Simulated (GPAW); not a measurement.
## Angle-resolved view of bilayer T-TiS2

How far below the vacuum do the levels of bilayer T-TiS2 lie, and where along the normal do they sit?

Main program and level: GPAW 26.7.0; DFT, PBEsol, PAW datasets of GPAW, plane waves, scalar-relativistic.

The database entry behind the starting cell is an old determination (1949), so it need not match the best structure at ambient conditions.

## Step 1: The starting structure

Symmetry: P-3m1, No. 164, trigonal system. Conventional cell: a = 3.412 Å, b = 3.412 Å, c = 5.695 Å, α = 90.00°, β = 90.00°, γ = 120.00°. Nearest to Ti lie 6 S at 2.43 Å. Nearest to S lie 3 Ti at 2.43 Å. Farther neighbours and most contacts between anions are not listed.

Structure file:

```xyz
3
Lattice="3.4120 0.0000 0.0000 -1.7060 2.9549 0.0000 0.0000 0.0000 5.6950" Properties=species:S:1:pos:R:3 pbc="T T T"
Ti    0.0000    0.0000    0.0000
S     1.7060    0.9850    4.2713
S     0.0000    1.9699    1.4238
```

## Step 2: The crystal that the slab is cut from

The crystal itself, as given and without relaxation, is the reference for what the surface changes.

run.py

```python
import json
import numpy as np
from ase import Atoms
from ase.parallel import paropen
from gpaw import GPAW, PW, FermiDirac, Mixer, MixerDif, setup_paths

setup_paths.insert(0, '.')
atoms = Atoms(['Ti', 'S', 'S'],
              cell=[[3.412, 0.0, 0.0], [-1.706, 2.954879, 0.0], [0.0, 0.0, 5.695]],
              scaled_positions=[[0.0, 0.0, 0.0], [0.666667, 0.333333, 0.75], [0.333333, 0.666667, 0.25]],
              pbc=(True, True, True))
params = dict(mode=PW(420),
              xc='PBEsol',
              kpts={'size': (12, 12, 6), 'gamma': True},
              occupations=FermiDirac(0.02),
              nbands=-12,
              maxiter=200,
              txt='gs.txt')
atoms.calc = calc = GPAW(**params)
atoms.get_potential_energy()
ef = calc.get_fermi_level()
nk, ns = len(calc.get_ibz_k_points()), calc.get_number_of_spins()
out = dict(free=atoms.get_potential_energy(force_consistent=True), ef=ef, nel=calc.get_number_of_electrons(), cell=atoms.cell[:], frac=atoms.get_scaled_positions(wrap=False),
           eig=[[calc.get_eigenvalues(k, s) for k in range(nk)] for s in range(ns)], forces=atoms.get_forces(apply_constraint=False))
out['site_potential'] = calc.get_atomic_electrostatic_potentials()
dense = calc.fixed_density(kpts={'size': (12, 12, 6), 'gamma': True}, txt='dos.txt')
out['eig_dense'] = [[dense.get_eigenvalues(k, s) for k in range(len(dense.get_ibz_k_points()))] for s in range(ns)]
dos = dense.dos(shift_fermi_level=False)
e = ef + np.arange(-30, 12, 0.05)
out['e'], out['dos'] = e - ef, dos.raw_dos(e, width=0.1)
with paropen('out.json', 'w') as f:
    json.dump(out, f, default=lambda a: a.tolist())
```

Run with:

```console
$ gpaw-setup -f PBEsol Ti > setup.log
$ gpaw-setup -f PBEsol S > setup.log
$ OMP_NUM_THREADS=1 mpirun -n 4 gpaw python run.py > run.log
```

Numbers of over 12 decimals in the logs are rounded to 6 here.

The log of the run:

```text
__  _  _
 | _ |_)|_||  |
 |__||  | ||/\| - 26.7.0

units:  Angstrom and eV
cores:  4
OpenMP: True

Versions:

Paths:

Git-hashes:

OMP_NUM_THREADS: 1

Environment variables:
  GPAW_CPUPY:          False
  GPAW_DEBUG:          False
  GPAW_MPI_BACKEND:    cgpaw
  GPAW_MPI_OPTIONS:    None
  GPAW_NO_C_EXTENSION: False
  GPAW_NO_GPU_MPI:     False
  GPAW_TRACE:          False
  GPAW_USE_GPUS:       False

Input parameters:
  mode=PW(ecut=420.0),
  kpts=MonkhorstPack(size=(12, 12, 6), gamma=True),
  maxiter=200,
  nbands=-12,
  occupations=Occupations(name='fermi-dirac', width=0.02, fixmagmom=False),
  xc=XC(name='PBEsol')

Diagonalizing LCAO Hamiltonian
Converting LCAO to pw mode

            S

         S

       Ti

Atoms  # Å, Bohr magnetons
|   | symbol |         x |        y |        z |    initial magnetic moments |
|---|--------|-----------|----------|----------|-----------------------------|
| 0 |     Ti |  0.000000 | 0.000000 | 0.000000 | ( 0.0000,  0.0000,  0.0000) |
| 1 |      S |  1.706002 | 0.984959 | 4.271250 | ( 0.0000,  0.0000,  0.0000) |
| 2 |      S | -0.000002 | 1.969920 | 1.423750 | ( 0.0000,  0.0000,  0.0000) |

Unit cell  # Å
| periodic |         x |        y |        z |  lengths |     angles |
|----------|-----------|----------|----------|----------|------------|
|      yes |  3.412000 | 0.000000 | 0.000000 | 3.412000 |  90.000000 |
|      yes | -1.706000 | 2.954879 | 0.000000 | 3.412000 |  90.000000 |
|      yes |  0.000000 | 0.000000 | 5.695000 | 5.695000 | 119.999997 |

Number of symmetries: 2
Symmetry operations  # r_c * U_cc + t_c -> r_c
|   | kind |            matrix            |
|---|------|------------------------------|
| 0 |  E   |  1, 0, 0,  0, 1, 0,  0, 0, 1 |
| 1 |  i   | -1, 0, 0,  0,-1, 0,  0, 0,-1 |

BZ-sampling:
  Number of BZ points: 864
  Number of IBZ points: 436

  Monkhorst-Pack size: [12, 12, 6]
  Monkhorst-Pack shift: [0.041667, 0.041667, 0.083333]

K-points  # in reciprocal-cell coordinates
|     |                                coordinates |     weight |
|-----|--------------------------------------------|------------|
|   0 | ( -0.00000000,  -0.00000000,   0.00000000) | 0.00115741 |
|   1 | ( -0.00000000,  -0.00000000,   0.16666667) | 0.00231481 |
|   2 | ( -0.00000000,  -0.00000000,   0.33333333) | 0.00231481 |
|   3 | ( -0.00000000,  -0.00000000,   0.50000000) | 0.00115741 |
|   4 | ( -0.00000000,   0.08333333,  -0.33333333) | 0.00231481 |
|   5 | ( -0.00000000,   0.08333333,  -0.16666667) | 0.00231481 |
|   6 | ( -0.00000000,   0.08333333,   0.00000000) | 0.00231481 |
|   7 | ( -0.00000000,   0.08333333,   0.16666667) | 0.00231481 |
|   8 | ( -0.00000000,   0.08333333,   0.33333333) | 0.00231481 |
|   9 | ( -0.00000000,   0.08333333,   0.50000000) | 0.00231481 |
| ... |                                            |            |
| 435 | (  0.50000000,   0.50000000,   0.50000000) | 0.00115741 |

Plane wave coefficients: 1148
Cutoff: 420.0 eV

Spin-components: 1 (collinear spins)
Bands:           24
Projectors:      16
Spin-degeneracy: 2
Datatype:        complex128

  Storage: CPU
  Wave functions: 188_017_152 bytes (47_004_288 per core)
  Projectors: 180_183_104 bytes (45_045_776 per core)

Parallelization:
  kpt:    4
  domain: 1
  band:   1

Density:
  Valence electrons: 24.0
  Components: 1
  Grid points: [18 18 27]
  Charge: 0.0  # |e|

Potential:
  Grid points: [18 18 27]

species:
  Ti:
    name:    Titanium
    Z:       22.0
    valence: 12
    core:    10
    charge:  0.0  # [|e|]
    compensation charges:
      type: gauss
      rc: 0.38  # [Å]
      lmax: 2
    cutoffs:
      filter: 2.23  # [Å]
      core: 1.02  # [Å]
    projectors
    | kind |    occ | energy [eV] | rcut [Å] |
    |------|--------|-------------|----------|
    |   3s |  2.000 |     -62.441 |    1.270 |
    |   4s |  2.000 |      -4.477 |    1.270 |
    |   3p |  6.000 |     -38.776 |    1.058 |
    |   4p |  0.000 |      -1.449 |    1.058 |
    |   3d |  2.000 |      -4.275 |    1.058 |
    |    d |        |      22.937 |    1.058 |

    Using partial waves for Ti as LCAO basis

  S:
    name:    Sulfur
    Z:       16.0
    valence: 6
    core:    10
    charge:  0.0  # [|e|]
    compensation charges:
      type: gauss
      rc: 0.24  # [Å]
      lmax: 2
    cutoffs:
      filter: 1.77  # [Å]
      core: 1.66  # [Å]
    projectors
    | kind |    occ | energy [eV] | rcut [Å] |
    |------|--------|-------------|----------|
    |   3s |  2.000 |     -17.192 |    0.974 |
    |   3p |  4.000 |      -6.978 |    0.979 |
    |    s |        |      10.020 |    0.974 |
    |    p |        |      20.234 |    0.979 |
    |    d |        |       0.000 |    0.900 |

    Using partial waves for S as LCAO basis

Reference energy: -44878.146307  # eV

eigensolver:
  PPCG
  Converge bands: occupied
  niter=2

density mixing:
  MSR1-Mixer
  Pratt-step length: 0.05
  Maximum mixing coefficient: 0.75
  Old densities: 10
  SVD Regularization: 0.005
  Good broyden scale: 1.0
  Trust region scale: 1.0
  Backstep threshold: 4.0
  History deletion threshold: 6.0
  Fourier metric: weight=20.0, sigma=0.015

occupation numbers:
  Fermi-Dirac:
    width: 0.0200  # eV

poisson solver:
  ecut: 3360.0  # eV

xc functional:
  name: PBEsol with 2 nearest neighbor stencil

Initialization done in: 2.970 s

convergence criteria:
- Maximum [total energy] change in last 3 cyles: 0.0005 eV / valence electron
- Maximum integral of absolute [dens]ity change: 0.0001 electrons / valence electron
- Maximum integral of absolute [eigenst]ate change: 4e-08 eV^2 / valence electron
maximum number of iterations: 200

SCF iterations
|iter     |     time |      energy | eigst |  dens |
|---------|----------|-------------|-------|-------|
|iter:   1|       0s |  -20.638659 | +0.04 |       |
|iter:   2|       4s |  -20.391544 | -2.05 | -1.06 |
|iter:   3|       8s |  -19.847614 | -1.58 | -1.13 |
|iter:   4|      13s |  -19.844789 | -2.98 | -1.57 |
|iter:   5|      17s |  -19.847720c| -3.59 | -1.84 |
|iter:   6|      21s |  -19.846506c| -4.29 | -2.42 |
|iter:   7|      25s |  -19.846318c| -5.29 | -2.84 |
|iter:   8|      30s |  -19.846319c| -6.35 | -3.52 |
|iter:   9|      34s |  -19.846319c| -7.86c| -4.33c|

Converged in 9 steps
SCF loop duration: 38.740 s (4.304 s/step)
Energy contributions relative to reference atoms: (reference = -44878.146307)

Energy contributions:
  Kinetic:          15.842783
  Coulomb:         -18.851813
  Zero:              0.172348
  External:          0.000000
  Xc:              -17.009195
  Entropy:          -0.000883
  Spinorbit:         0.000000
  ----------------------------
  Free energy:     -19.846761
  Extrapolated:    -19.846319

dipole moment: (-5.473025, -9.479559, -18.270152)  # |e|*Ang

Fermi level: 5.770
Eigenvalues  # (at kpt = [-0.000, -0.000, 0.000])
| band index |      eig [eV] | occ [0-2] |
|------------|---------------|-----------|
|          0 |       -51.620 |     2.000 |
|        ... |               |           |
|          2 |       -27.917 |     2.000 |
|          3 |       -27.917 |     2.000 |
|          4 |        -7.972 |     2.000 |
|          5 |        -6.267 |     2.000 |
|          6 |         0.393 |     2.000 |
|          7 |         3.016 |     2.000 |
|          8 |         3.016 |     2.000 |
|          9 |         5.766 |     1.087 |
|         10 |         5.866 |     0.016 |
|         11 |         5.866 |     0.016 |
|         12 |         6.250 |     0.000 |
|         13 |         6.251 |     0.000 |
|         14 |         6.653 |     0.000 |
|         15 |         9.245 |     0.000 |
|         16 |         9.245 |     0.000 |
|         17 |        11.693 |     0.000 |
|        ... |               |           |
|         23 |        18.159 |     0.000 |

No gap
No difference between direct/indirect transitions

Forces  # eV/Ang
|        x |        y |        z |
|----------|----------|----------|
|  0.00000 |  0.00000 |  0.00000 |  # Ti   0
| -0.00001 | -0.00002 |  0.23233 |  # S    1
|  0.00001 |  0.00002 | -0.23233 |  # S    2

Force computation time: 0.221  # s

timing:  # [seconds]
  Total:  65.341  # ━━━━━━━━━━━━━━━━━━━━━━━━━━━━━━━━━━━━━━━━━━━━━━━━━━━━━━━━━
  Init:    2.566  # ━━
  SCF:    38.740  # ━━━━━━━━━━━━━━━━━━━━━━━━━━━━━━━━━━
  Forces:  0.221  #

Max RSS: 352.652  # MiB
```

Wall time 67 s (4 MPI ranks of Intel Xeon Platinum 8488C (Sapphire Rapids), shared host).

This step gave:

```
free energy            : -19.85 eV
Fermi energy           : 5.770 eV
DOS at the Fermi level : 0.533 states/eV/cell
```

The DOS has structure finer than the step of the table below, so its rows give means over 0.5 eV, whole bins alone (the curve runs from -14.9 to 7.9 eV). Peaks (eV: height): -11.90: 6.75, -4.40: 4.12, -2.70: 8.02, -1.40: 3.26, 0.70: 3.07, 1.50: 6.57, 3.30: 3.90.

The DOS by E, zero at the Fermi level; means over each step:

| E (eV) | DOS (states/eV/cell) |
| --- | --- |
| -14.5 | 0 |
| -14.0 | 0.0118 |
| -13.5 | 0.407 |
| -13.0 | 0.774 |
| -12.5 | 1.62 |
| -12.0 | 4.80 |
| -11.5 | 0.390 |
| -11.0 | 0 |
| -10.5 | 0 |
| -10.0 | 0 |
| -9.5 | 0 |
| -9.0 | 0 |
| -8.5 | 0 |
| -8.0 | 0 |
| -7.5 | 0 |
| -7.0 | 0 |
| -6.5 | 0 |
| -6.0 | 0 |
| -5.5 | 0.176 |
| -5.0 | 1.31 |
| -4.5 | 3.04 |
| -4.0 | 2.14 |
| -3.5 | 1.98 |
| -3.0 | 3.63 |
| -2.5 | 4.43 |
| -2.0 | 2.34 |
| -1.5 | 2.80 |
| -1.0 | 1.35 |
| -0.5 | 0.657 |
| 0.0 | 0.583 |
| 0.5 | 2.27 |
| 1.0 | 2.00 |
| 1.5 | 4.74 |
| 2.0 | 2.56 |
| 2.5 | 0.138 |
| 3.0 | 2.89 |
| 3.5 | 3.29 |
| 4.0 | 1.61 |
| 4.5 | 0.0765 |
| 5.0 | 0 |
| 5.5 | 0.0728 |
| 6.0 | 0.307 |
| 6.5 | 0.949 |
| 7.0 | 1.71 |
| 7.5 | 2.03 |

The DOS rests on a finite mesh, so a small value at the Fermi level is uncertain.

(Continued in part 2 of 4.)

[Logs are printed without paths, hosts, clocks, repeated set-up lines and the standing remarks that a program may print on its own settings, such as how far it seeks lower states.]

[Hosts, paths, dates, database ids (printed as entryN), source tags and the programs' standing remarks are cut or masked in the printed files.]

[Maps of the electrostatic potential energy from the unnamed code leave out the sawtooth potential of an applied field or a dipole correction, so their vacuum need not be flat; work functions include it.]
